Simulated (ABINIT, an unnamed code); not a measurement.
# Rb2Te (Fm-3m): G0W0 with ABINIT, start to end, part 3 of 3

How does a plane-wave GW calculation on Rb2Te (Fm-3m) run from the first input to the gap?

ABINIT 10.8.3; LDA and many-body steps on it, plane waves. Known limits of the many-body steps: not at the basis limit; no spin-orbit coupling; coarse k mesh.

So far. Step 4 (Empty states on the mesh, 2×2×2 mesh, 140 bands): On this mesh the gap is 1.648 eV. Step 5 (Screening, 2×2×2 mesh, 128 bands, screening to 98 eV): Local fields lower ε∞ by 20 %. On a Γ-centred mesh this coarse the value itself is usually too large, while a short band sum pulls it down.

### Step 6. Self-energy, 2×2×2 mesh, 128 bands, screening to 98 eV

The self-energy is evaluated for the states that the input lists, and the levels follow from it, in one-shot runs by the linearised quasiparticle equation.

This step: G0W0 on LDA, plane waves, norm-conserving pseudopotentials.

Contents of run.abi:

```
acell 3*1.0 Angstrom
rprim 
  -0.000000000000 4.281104429000 4.281104429000
  4.281104429000 -0.000000000000 4.281104429000
  4.281104429000 4.281104429000 -0.000000000000
ntypat 2
znucl 37 52
natom 3
typat 1 1 2
xred 
  0.250000000000 0.250000000000 0.250000000000
  0.750000000000 0.750000000000 0.750000000000
  0.000000000000 0.000000000000 0.000000000000
pp_dirpath "pseudos"
pseudos "Rb.upf, Te.upf"
ecut 39
ngkpt 2 2 2
nshiftk 1
shiftk 0 0 0
kptopt 1
chksymbreak 0
istwfk *1
occopt 1
irdwfk 1
optdriver 4
nband 128
gwcalctyp 0
ecutsigx 39
symsigma 1
nkptgw 2
kptgw 
  0.5000000000 0.5000000000 0.0000000000
  0.0000000000 0.0000000000 0.0000000000
bdgw 
  20 23
  19 24
ecuteps 3.6
irdscr 1
ppmodel 1
indata_prefix "in"
outdata_prefix "out"
tmpdata_prefix "tmp"
```

Run with:

```bash
> OMP_NUM_THREADS=1 mpirun -n 4 abinit run.abi > log
```

Numbers of over 12 decimals in the logs are rounded to 6 here.

Output:

```text
.Version 10.8.3 of ABINIT. v10.8.2 released Aug 2026.

 Symmetries : space group Fm -3 m (#225); Bravais cF (face-center cubic)
[... echo of the input left out ...]
== DATASET  1 ==================================================================
-   mpi_nproc: 4, omp_nthreads: 1 (-1 if OMP is not activated)

--- !DatasetInfo
iteration_state: {dtset: 1, }
dimensions: {natom: 3, nkpt: 3, mband: 128, nsppol: 1, nspinor: 1, nspden: 1, mpw: 12339, }
cutoff_energies: {ecut:  39.0, pawecutdg:  -1.0, }
electrons: {nelect:   4.20000000E+01, charge:   0.00000000E+00, occopt:   1.00000000E+00, tsmear:   1.00000000E-02, }

 SIGMA: Calculation of the GW corrections

 Based on a program developped by R.W. Godby, V. Olevano, G. Onida, and L. Reining.
 Incorporated in ABINIT by V. Olevano, G.-M. Rignanese, and M. Torrent.
.Using double precision arithmetic ; gwpc =  8

[... cell and pseudopotentials left out ...]
--------------------------------------------------------------------------------

 ==== K-mesh for the wavefunctions ====
 Number of points in the irreducible wedge :     3
[... list of points left out ...]
 Together with 48 symmetry operations and time-reversal symmetry
 yields     8 points in the full Brillouin Zone.

 ==== Q-mesh for screening function ====
 Number of points in the irreducible wedge :     3
[... list of points left out ...]
 Together with 48 symmetry operations and time-reversal symmetry
 yields     8 points in the full Brillouin Zone.

 vcoul_init : cutoff-mode = AUXILIARY_FUNCTION
 q-points for optical limit:   1
     1)      0.000010    0.000020    0.000030
 setmesh: FFT mesh size selected  =    72x   72x   72
          total number of points  =       373248

 Number of electrons calculated from density =   42.0000; Expected =   42.0000
 average of density, n =  0.039660
 r_s =    1.8191
 omega_plasma =   19.2103 [eV]

 === KS Band Gaps ===
  >>>> For spin  1
   Minimum direct gap =   1.8515 [eV], located at k-point      :   0.0000  0.0000  0.0000
   Fundamental gap    =   1.6480 [eV], Top of valence bands at :   0.5000  0.5000  0.0000
                                       Bottom of conduction at :   0.0000  0.0000  0.0000
 SIGMA fundamental parameters:
 PLASMON POLE MODEL  1
 number of plane-waves for SigmaX                12339
 number of plane-waves for SigmaC and W            331
 number of plane-waves for wavefunctions         12339
 number of bands                                   128
 number of independent spin polarizations            1
 number of spinorial components                      1
 number of k-points in IBZ                           3
 number of q-points in IBZ                           3
 number of symmetry operations                      48
 number of k-points in BZ                            8
 number of q-points in BZ                            8
 number of frequencies for dSigma/dE                 9
 frequency step for dSigma/dE [eV]                0.25
 number of omega for Sigma on real axis              0
 max omega for Sigma on real axis  [eV]           0.00
 zcut for avoiding poles [eV]                     0.10

 EPSILON^-1 parameters (SCR file):
 dimension of the eps^-1 matrix on file            331
 dimension of the eps^-1 matrix used               331
 number of plane-waves for wavefunctions         12339
 number of bands                                   128
 number of q-points in IBZ                           3
 number of frequencies                               2
 number of real frequencies                          1
 number of imag frequencies                          1

 matrix elements of self-energy operator (all in [eV])

 Perturbative Calculation

--- !SelfEnergy_ee
iteration_state: {dtset: 1, }
kpoint     : [   0.500,    0.500,    0.000, ]
spin       : 1
KS_gap     :    2.845
QP_gap     :    3.861
Delta_QP_KS:    1.016
data: !SigmaeeData |
     Band     E0 <VxcDFT>   SigX SigC(E0)      Z dSigC/dE  Sig(E)    E-E0       E
       20   0.338 -11.563 -13.529   1.427   0.792  -0.263 -11.990  -0.427  -0.088
       21   0.338 -11.563 -13.529   1.427   0.792  -0.263 -11.990  -0.427  -0.088
       22   3.183  -5.514  -2.124  -2.684   0.835  -0.198  -4.925   0.589   3.773
       23   4.109  -7.358  -3.084  -2.960   0.825  -0.212  -6.275   1.083   5.192

--- !SelfEnergy_ee
iteration_state: {dtset: 1, }
kpoint     : [   0.000,    0.000,    0.000, ]
spin       : 1
KS_gap     :    1.852
QP_gap     :    3.070
Delta_QP_KS:    1.218
data: !SigmaeeData |
     Band     E0 <VxcDFT>   SigX SigC(E0)      Z dSigC/dE  Sig(E)    E-E0       E
       19   0.135 -11.127 -13.066   1.395   0.791  -0.263 -11.557  -0.431  -0.296
       20   0.135 -11.127 -13.066   1.395   0.791  -0.263 -11.557  -0.431  -0.296
       21   0.135 -11.127 -13.066   1.395   0.791  -0.263 -11.557  -0.431  -0.296
       22   1.987  -6.487  -2.827  -2.714   0.833  -0.201  -5.699   0.788   2.774
       23   4.592  -7.471  -3.104  -2.946   0.824  -0.213  -6.299   1.172   5.764
       24   4.592  -7.471  -3.104  -2.946   0.824  -0.213  -6.299   1.172   5.764

== END DATASET(S) ==============================================================
================================================================================

 -outvars: echo values of variables after computation  --------
           etotal      0.0000000000E+00
            nband         128
             nkpt           3
          spgroup         225
 [... the other variables as echoed above ...]

 Calculation completed.
```

This step gave:

```
G0W0 gap on the points computed              : 2.862 eV
starting gap on the mesh                     : 1.648 eV
k of the valence top                         : 0.5, 0.5, 0
k of the conduction bottom                   : 0, 0, 0
Z at the valence top                         : 0.792
Z at the conduction bottom                   : 0.833
least direct G0W0 gap on the computed points : 3.07 eV
```

The gap on the mesh goes from 1.65 eV to 2.86 eV, a correction of +1.21 eV.

Limits: finite bands, cutoff and mesh; no spin-orbit coupling; coarse k mesh. v1 is the top filled band, c1 the lowest empty one. The levels before and after the correction (eV, zero at the valence-band top of each column):

```csv
,conduction bottom,valence top
Kohn-Sham,1.65,0.00
G0W0,2.86,0.00
```

```csv
,level,energy (eV)
Kohn-Sham,(0.5 0.5 0) v2-v1,0.000
Kohn-Sham,(0.5 0.5 0) c1,2.845
Kohn-Sham,(0.5 0.5 0) c2,3.770
Kohn-Sham,Γ v3-v1,-0.204
Kohn-Sham,Γ c1,1.648
Kohn-Sham,Γ c2-c3,4.253
G0W0,(0.5 0.5 0) v2-v1,0.000
G0W0,(0.5 0.5 0) c1,3.861
G0W0,(0.5 0.5 0) c2,5.280
G0W0,Γ v3-v1,-0.208
G0W0,Γ c1,2.862
G0W0,Γ c2-c3,5.852
```

### Step 8. Outcome

| Quantity | Value |
| --- | --- |
| LDA gap | 1.65 eV, indirect |
| G0W0 gap on the mesh | 2.86 eV |
| GW settings | 2×2×2 mesh, 128 bands, screening to 98 eV, Godby-Needs plasmon pole |
| known limits | not at the basis limit; no spin-orbit coupling; coarse k mesh |

**Reading.** G0W0 moves the gap on the mesh from 1.65 eV to 2.86 eV (+1.21 eV), with Z of 0.79 and 0.83 at the edges. Local fields lower the RPA ε∞ on this mesh from 5.72 to 4.57; a Γ-centred mesh this coarse tends to raise both, most where the direct gap is narrow, while a short band sum lowers them. Only 2 of the mesh's irreducible points were corrected, so a valley elsewhere could overtake. The dearest step here is «bands along the symmetry lines». Bands and cutoff are finite, so the gap is not at the basis limit. The miss can reach some tenths of an eV and take either sign; the mesh is an error of its own. In the G0W0 run levels were corrected at 2 k points alone, so a gap called «on the mesh» is the least over those, and an edge elsewhere would be missed. The 2×2×2 mesh is coarse for this cell, which bears on the long-range parts of exchange and screening. The many-body steps are scalar-relativistic: spin-orbit coupling is not in them.

[Paths, hosts, dates, memory and timing lines, banners, echoed tables and standing remarks are left out of the program output.]

[Logs are printed without paths, hosts, clocks, repeated set-up lines and the standing remarks that a program may print on its own settings, such as how far it seeks lower states.]

[Runs of the session that timed out or met a known fault of the program may be left out.]

[Hosts, paths, dates, database ids (printed as entryN), source tags and the programs' standing remarks are cut or masked in the printed files.]

[G0W0 gaps are taken among the corrected bands and points alone; a level outside them can change the order at an edge.]

[Where the unnamed code stands beside ABINIT at settings called matched, ABINIT's density can come from a denser mesh and the files from another edition; pairs whose starting gaps differed by over 0.03 eV were left out, so agreement reads better than it is.]
